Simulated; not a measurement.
# Optical spectrum of BaPb2N2 (model structure), level by level

Settings are changed, step by step, from a base run on BaPb2N2 (model structure). The cell was made here by substitution or stacking, whether or not such a phase is known.

Calculated with an electronic-structure code; DFT, PBE, plane-wave PAW, default files, scalar-relativistic, independent-particle optical response without local fields.

Report form: the programs' logs are mostly left out.

## (1) Set-up

The cell holds 5 atoms: 2 Pb, 1 Ba and 2 N. Its edges and angles: a = 3.685 Å, b = 3.685 Å, c = 35.747 Å, α = 90.0°, β = 90.0°, γ = 120.0°. All Sr replaced by Ba in a single layer of SrPb2N2. Vacuum lies along c. The height across the vacuum is the one that the program set for its solve, not the one typed.

Coordinates:

```cif
data_structure
_symmetry_space_group_name_H-M 'P 1'
_symmetry_Int_Tables_number 1
_cell_length_a 3.6849
_cell_length_b 3.6849
_cell_length_c 35.7471
_cell_angle_alpha 90.000
_cell_angle_beta 90.000
_cell_angle_gamma 120.000
_cell_volume 420.37
loop_
_atom_site_label
_atom_site_type_symbol
_atom_site_fract_x
_atom_site_fract_y
_atom_site_fract_z
_atom_site_occupancy
Pb1 Pb 0.00000 0.00000 0.22147 1
Pb2 Pb 0.33333 0.66667 0.38858 1
Ba3 Ba 0.66667 0.33333 0.30502 1
N4 N 0.00000 0.00000 0.35206 1
N5 N 0.33333 0.66667 0.25799 1
```

## (2) Relaxation

Spectra hang on bond lengths, so the cell is first brought to its minimum.

This step: DFT, PBE, plane-wave PAW, default files, scalar-relativistic, relaxation.

input.yaml

```yaml
crystal:
  lattice:
    - [3.68494576, 0.0, 0.0]
    - [-1.84247289, 3.19125664, 0.0]
    - [0.0, 0.0, 21.80736046]
  atoms:
    - { symbol: Pb, position: [0.0, 0.0, 0.36303825] }
    - { symbol: Pb, position: [0.33333333, 0.66666667, 0.63696175] }
    - { symbol: Ba, position: [0.66666667, 0.33333333, 0.5] }
    - { symbol: "N", position: [0.0, 0.0, 0.57709812] }
    - { symbol: "N", position: [0.33333333, 0.66666667, 0.42290188] }
  periodic: [true, true, false]
kpoints:
  mp_grid: { grid: [8, 8, 1] }
scf:
  occupations: { method: fermi_dirac, width: 0.05 }
hamiltonian:
  xc: pbe
  pseudopotentials: { kind: paw }
output:
  forces: true
  stress: true
relax:
  f_tol: 0.02
  max_steps: 50
  cell: {}
```

Launch:

```console
> dft run input.yaml --threads 4 --pin off --max-ram 8192MiB --backend cpu --events-out ev --progress --plain --runs-dir out
```

Run time: 20 s. Hardware: 4 threads of Intel Xeon Platinum 8259CL at 2.50GHz (Skylake/Cascade Lake), shared host; peak memory 0.9 GiB; 63 s of CPU time.

With the open boundary the program solves in a cell lengthened to 35.7 Å along the normal; volumes below are of that cell.

Relaxation path:

| step | energy less that of the first step (eV) | largest force component (eV/Å) | volume (Å³) |
| --- | --- | --- | --- |
| 1 | 0.0000 | 0.6878 | 420.37 |
| 2 | -0.0092 | 0.6843 | 425.66 |
| 3 | -0.0571 | 0.2463 | 419.19 |
| 4 | -0.0661 | 0.0206 | 422.26 |
| 5 | -0.0664 | 0.0015 | 421.58 |
| 6* | -0.0667 | 0.0015 | 421.58 |

Relaxation steps marked * repeat the geometry before them on a plane-wave basis chosen anew for their cell, so energy and pressure can jump there.

Forces are held to the 12 operations that the run works with; a distortion that breaks them can't arise in this run.

| cell as run | before | after | change |
| --- | --- | --- | --- |
| a (Å) | 3.685 | 3.690 | +0.1 % |
| b (Å) | 3.685 | 3.690 | +0.1 % |

The atoms that moved most (Å, along periodic axes as changes of fractional coordinates times the final cell, across vacuum about the mean position):

| atom | dx | dy | dz | length |
| --- | --- | --- | --- | --- |
| N5 | 0.000 | 0.000 | -0.108 | 0.108 |
| N4 | 0.000 | 0.000 | 0.108 | 0.108 |
| Pb2 | 0.000 | 0.000 | 0.062 | 0.062 |
| Pb1 | 0.000 | 0.000 | -0.062 | 0.062 |

The relaxed structure:

```xyz
5
Lattice="3.6903 0.0000 0.0000 -1.8451 3.1959 0.0000 0.0000 0.0000 35.7471" Properties=species:S:1:pos:R:3
Pb    0.0000    0.0000    7.8550
Pb    0.0000    2.1306   13.9524
Ba    1.8451    1.0653   10.9037
N     0.0000    0.0000   12.6931
N     0.0000    2.1306    9.1143
```

The relaxation ends with a largest force component of 0.0015 eV/Å.

## (3) Spectrum

The spectrum is a sum over vertical transitions between filled and empty bands at the fixed density, so many empty bands are needed.

This step: DFT, PBE, plane-wave PAW, default files, scalar-relativistic, independent-particle optical response without local fields.

input.yaml

```yaml
crystal:
  lattice:
    - [3.6902586668, 5.8e-09, 0.0]
    - [-1.8451293384, 3.1958577491, 0.0]
    - [0.0, 0.0, 21.1]
  atoms:
    - { symbol: Pb, position: [0.0, 0.0, 0.3555115901] }
    - { symbol: Pb, position: [0.3333333333, 0.6666666667, 0.6444884099] }
    - { symbol: Ba, position: [0.6666666667, 0.3333333333, 0.5] }
    - { symbol: "N", position: [0.0, 0.0, 0.5848064357] }
    - { symbol: "N", position: [0.3333333333, 0.6666666667, 0.4151935643] }
kpoints:
  mp_grid: { grid: [8, 8, 1] }
scf:
  occupations: { method: fixed }
hamiltonian:
  xc: pbe
  pseudopotentials: { kind: paw }
output:
  optics:
    e_range: [0, 15]
    de: 0.05
    sigma: 0.05
    nscf_kmesh: { grid: [12, 12, 1] }
    bands: { spectra_wanted_up_to: 15 }
```

Run time: 28 s. Hardware: 4 threads; peak memory 1.4 GiB.

Read-outs, printed or worked out from the files:

```
static polarisability along x                         : 8.001 Å
onset (0.5 % absorbance, or the direct gap if higher) : 1.703 eV
strongest absorbance peak                             : 3.942 eV
peak absorbance                                       : 29.44 %
least direct gap on the mesh                          : 1.246 eV
bands summed                                          : 87
spectra valid up to                                   : 19.94 eV
program's estimate of the k-sum error in Im epsilon   : 0.12 %
electrons in the f-sum                                : 31.91
```

The absorbance of the free sheet, E ∥ x or y has structure finer than the step of the table below, so its rows give means over 0.5 eV, whole bins alone (the curve runs from 0 to 15 eV). Peaks (eV: height): 3.15: 27.4, 3.95: 29.4, 4.50: 23.5, 6.05: 24.9, 9.30: 12.6, 14.30: 14.5.

Table of absorbance of the free sheet, E ∥ x or y by photon energy; means over each step:

| photon energy (eV) | absorbance of the free sheet, E ∥ x or y (%) |
| --- | --- |
| 1.0 | 0 |
| 1.5 | 0.156 |
| 2.0 | 4.19 |
| 2.5 | 8.85 |
| 3.0 | 24.9 |
| 3.5 | 18.9 |
| 4.0 | 21.8 |
| 4.5 | 18.7 |
| 5.0 | 15.9 |
| 5.5 | 14.3 |
| 6.0 | 20.2 |
| 6.5 | 10.9 |
| 7.0 | 9.04 |
| 7.5 | 7.14 |
| 8.0 | 6.47 |
| 8.5 | 7.01 |
| 9.0 | 8.79 |
| 9.5 | 9.88 |
| 10.0 | 6.58 |
| 10.5 | 5.09 |
| 11.0 | 5.39 |
| 11.5 | 4.34 |
| 12.0 | 5.02 |
| 12.5 | 6.06 |
| 13.0 | 6.52 |
| 13.5 | 6.41 |
| 14.0 | 10.6 |
| 14.5 | 11.6 |

## (4) Spin-orbit coupling

Spin-orbit coupling splits p, d and f bands, most on heavy atoms, and doubles the states to solve for.

This step: DFT, PBE, plane-wave PAW, default files, with spin-orbit coupling, independent-particle optical response without local fields.

input.yaml: that of step 3 with these lines changed.

```diff
@@ -17,3 +17,6 @@
   xc: pbe
-  pseudopotentials: { kind: paw }
+  pseudopotentials: { kind: paw_fr }
+magnetization:
+  noncollinear: true
+  spin_orbit: true
 output:
```

Wall time 4.5 min (4 threads); peak memory 3 GiB.

Read-outs, printed or worked out from the files:

| Property | Result |
| --- | --- |
| static polarisability along x | 8.218 Å |
| onset (0.5 % absorbance, or the direct gap if higher) | 1.616 eV |
| strongest absorbance peak | 3.907 eV |
| peak absorbance | 27.93 % |
| least direct gap on the mesh | 1.172 eV |
| bands summed | 171 |
| spectra valid up to | 20.01 eV |
| program's estimate of the k-sum error in Im epsilon | 0.1 % |
| electrons in the f-sum | 31.52 |

The absorbance of the free sheet has structure finer than the step of the table below, so its rows give means over 0.5 eV, whole bins alone (the curve runs from 0 to 15 eV). Peaks (eV: height): base run 3.15: 27.4, 3.95: 29.4, 4.50: 23.5, 6.05: 24.9, 9.30: 12.6, 14.30: 14.5; spin-orbit coupling 3.15: 27.0, 3.90: 27.9, 4.45: 19.6, 5.15: 20.8, 6.15: 17.0, 6.50: 15.1, 13.90: 12.4.

The runs together. The absorbance of the free sheet by photon energy; means over each step:

| photon energy (eV) | base run (%) | spin-orbit coupling (%) |
| --- | --- | --- |
| 0.5 | 0 | 0 |
| 1.0 | 0 | 0.0401 |
| 1.5 | 0.156 | 0.573 |
| 2.0 | 4.19 | 4.88 |
| 2.5 | 8.85 | 11.4 |
| 3.0 | 24.9 | 24.4 |
| 3.5 | 18.9 | 17.9 |
| 4.0 | 21.8 | 21.0 |
| 4.5 | 18.7 | 17.7 |
| 5.0 | 15.9 | 17.1 |
| 5.5 | 14.3 | 14.1 |
| 6.0 | 20.2 | 16.2 |
| 6.5 | 10.9 | 11.5 |
| 7.0 | 9.04 | 10.1 |
| 7.5 | 7.14 | 6.62 |
| 8.0 | 6.47 | 7.78 |
| 8.5 | 7.01 | 8.10 |
| 9.0 | 8.79 | 10.4 |
| 9.5 | 9.88 | 7.58 |
| 10.0 | 6.58 | 6.46 |
| 10.5 | 5.09 | 5.05 |
| 11.0 | 5.39 | 5.10 |
| 11.5 | 4.34 | 4.65 |
| 12.0 | 5.02 | 5.31 |
| 12.5 | 6.06 | 6.35 |
| 13.0 | 6.52 | 6.93 |
| 13.5 | 6.41 | 9.18 |
| 14.0 | 10.6 | 9.75 |
| 14.5 | 11.6 | 9.17 |

The static polarisability goes from 8.00 to 8.22 Å, the least direct gap goes from 1.25 to 1.17 eV, the onset goes from 1.70 to 1.62 eV and the strongest peak goes from 3.94 to 3.91 eV, at 9.5 times the base run's time.

## (5) Functional r2SCAN

r2SCAN is a meta-GGA; through the kinetic-energy density it tends to open gaps somewhat over a GGA.

This step: DFT, r2SCAN, plane-wave PAW, default files, scalar-relativistic, independent-particle optical response without local fields.

input.yaml: that of step 4 with these lines changed.

```diff
@@ -16,7 +16,4 @@
 hamiltonian:
-  xc: pbe
-  pseudopotentials: { kind: paw_fr }
-magnetization:
-  noncollinear: true
-  spin_orbit: true
+  xc: r2scan
+  pseudopotentials: { kind: paw }
 output:
```

Elapsed: 56 s, on 4 threads; peak memory 1.9 GiB.

Numbers from this step:

| Item | Value |
| --- | --- |
| static polarisability along x | 6.804 Å |
| onset (0.5 % absorbance, or the direct gap if higher) | 2.018 eV |
| strongest absorbance peak | 4.296 eV |
| peak absorbance | 28.07 % |
| least direct gap on the mesh | 1.537 eV |
| bands summed | 86 |
| spectra valid up to | 20.55 eV |
| program's estimate of the k-sum error in Im epsilon | 0.12 % |
| electrons in the f-sum | 33.05 |

The absorbance of the free sheet has structure finer than the step of the table below, so its rows give means over 0.5 eV, whole bins alone (the curve runs from 0 to 15 eV). Peaks (eV: height): base run 3.15: 27.4, 3.95: 29.4, 4.50: 23.5, 6.05: 24.9, 9.30: 12.6, 14.30: 14.5; functional r2SCAN 3.50: 27.6, 4.30: 28.1, 4.95: 22.5, 6.50: 25.7, 9.80: 14.3.

The runs together. Absorbance of the free sheet against photon energy; means over each step:

| photon energy (eV) | base run (%) | functional r2SCAN (%) |
| --- | --- | --- |
| 1.0 | 0 | 0 |
| 1.5 | 0.156 | 0.00181 |
| 2.0 | 4.19 | 1.66 |
| 2.5 | 8.85 | 4.10 |
| 3.0 | 24.9 | 14.6 |
| 3.5 | 18.9 | 25.5 |
| 4.0 | 21.8 | 17.7 |
| 4.5 | 18.7 | 21.1 |
| 5.0 | 15.9 | 18.4 |
| 5.5 | 14.3 | 15.5 |
| 6.0 | 20.2 | 15.2 |
| 6.5 | 10.9 | 20.5 |
| 7.0 | 9.04 | 10.7 |
| 7.5 | 7.14 | 8.93 |
| 8.0 | 6.47 | 7.18 |
| 8.5 | 7.01 | 5.96 |
| 9.0 | 8.79 | 6.40 |
| 9.5 | 9.88 | 9.66 |
| 10.0 | 6.58 | 10.1 |
| 10.5 | 5.09 | 7.02 |
| 11.0 | 5.39 | 5.58 |
| 11.5 | 4.34 | 5.47 |
| 12.0 | 5.02 | 4.50 |
| 12.5 | 6.06 | 5.01 |
| 13.0 | 6.52 | 5.57 |
| 13.5 | 6.41 | 6.50 |
| 14.0 | 10.6 | 6.22 |
| 14.5 | 11.6 | 8.10 |

The static polarisability goes from 8.00 to 6.80 Å, the least direct gap goes from 1.25 to 1.54 eV, the onset goes from 1.70 to 2.02 eV and the strongest peak goes from 3.94 to 4.30 eV, at 2.0 times the base run's time.

## (6) Cost and result

Times are for 4 threads of Intel Xeon Platinum 8259CL at 2.50GHz (Skylake/Cascade Lake), shared host. The series side by side:

| no. | run | static polarisability along x (Å) | least direct gap on the mesh (eV) | onset (0.5 % absorbance, or the direct gap if higher) (eV) | strongest absorbance peak (eV) | time | memory (GiB) |
| --- | --- | --- | --- | --- | --- | --- | --- |
| 1 | spectrum | 8.001 | 1.246 | 1.703 | 3.942 | 28 s | 1.4 |
| 2 | spin-orbit coupling | 8.218 | 1.172 | 1.616 | 3.907 | 4.5 min | 3.0 |
| 3 | functional r2SCAN | 6.804 | 1.537 | 2.018 | 4.296 | 56 s | 1.9 |

## (7) Summary of results

| Property | Result |
| --- | --- |
| static polarisability along x | 8.00 Å |
| onset (0.5 % absorbance, or the direct gap if higher) | 1.70 eV |
| strongest absorbance peak | 3.94 eV |
| peak absorbance | 29.4 % |

In words: The static polarisability moves most in “functional r2SCAN” (-15 %) and “spin-orbit coupling” (+3 %). The absorbance passes 0.5 % only at 1.70 eV, 0.46 eV above the least direct gap: the lowest transitions are weak or forbidden for this polarisation, or few states take part. Across the runs of step 6 the static polarisability along x runs from 6.80 Å (functional r2SCAN) to 8.22 Å (spin-orbit coupling), while the wall time spans a factor of 9.5. Excitons and phonon-assisted transitions are missing, and so are local fields; PBE gaps are as a rule too small, which pulls the onset down and the polarisability up, while the missing spin-orbit coupling works the other way with such heavy atoms. In the base run ε includes the program's bounded estimate of what the bands above those summed add. Spin-orbit coupling is left out of the base run although heavy atoms are present. In the base run the cell is 21.1 Å high, and the in-plane polarisability is (ε − 1) times that height over 4π; a run in another cell uses its own height.

[Logs are printed without paths, hosts, clocks, repeated set-up lines and the standing remarks that a program may print on its own settings, such as how far it seeks lower states.]

[Hosts, paths, dates, database ids (printed as entryN), source tags and the programs' standing remarks are cut or masked in the printed files.]
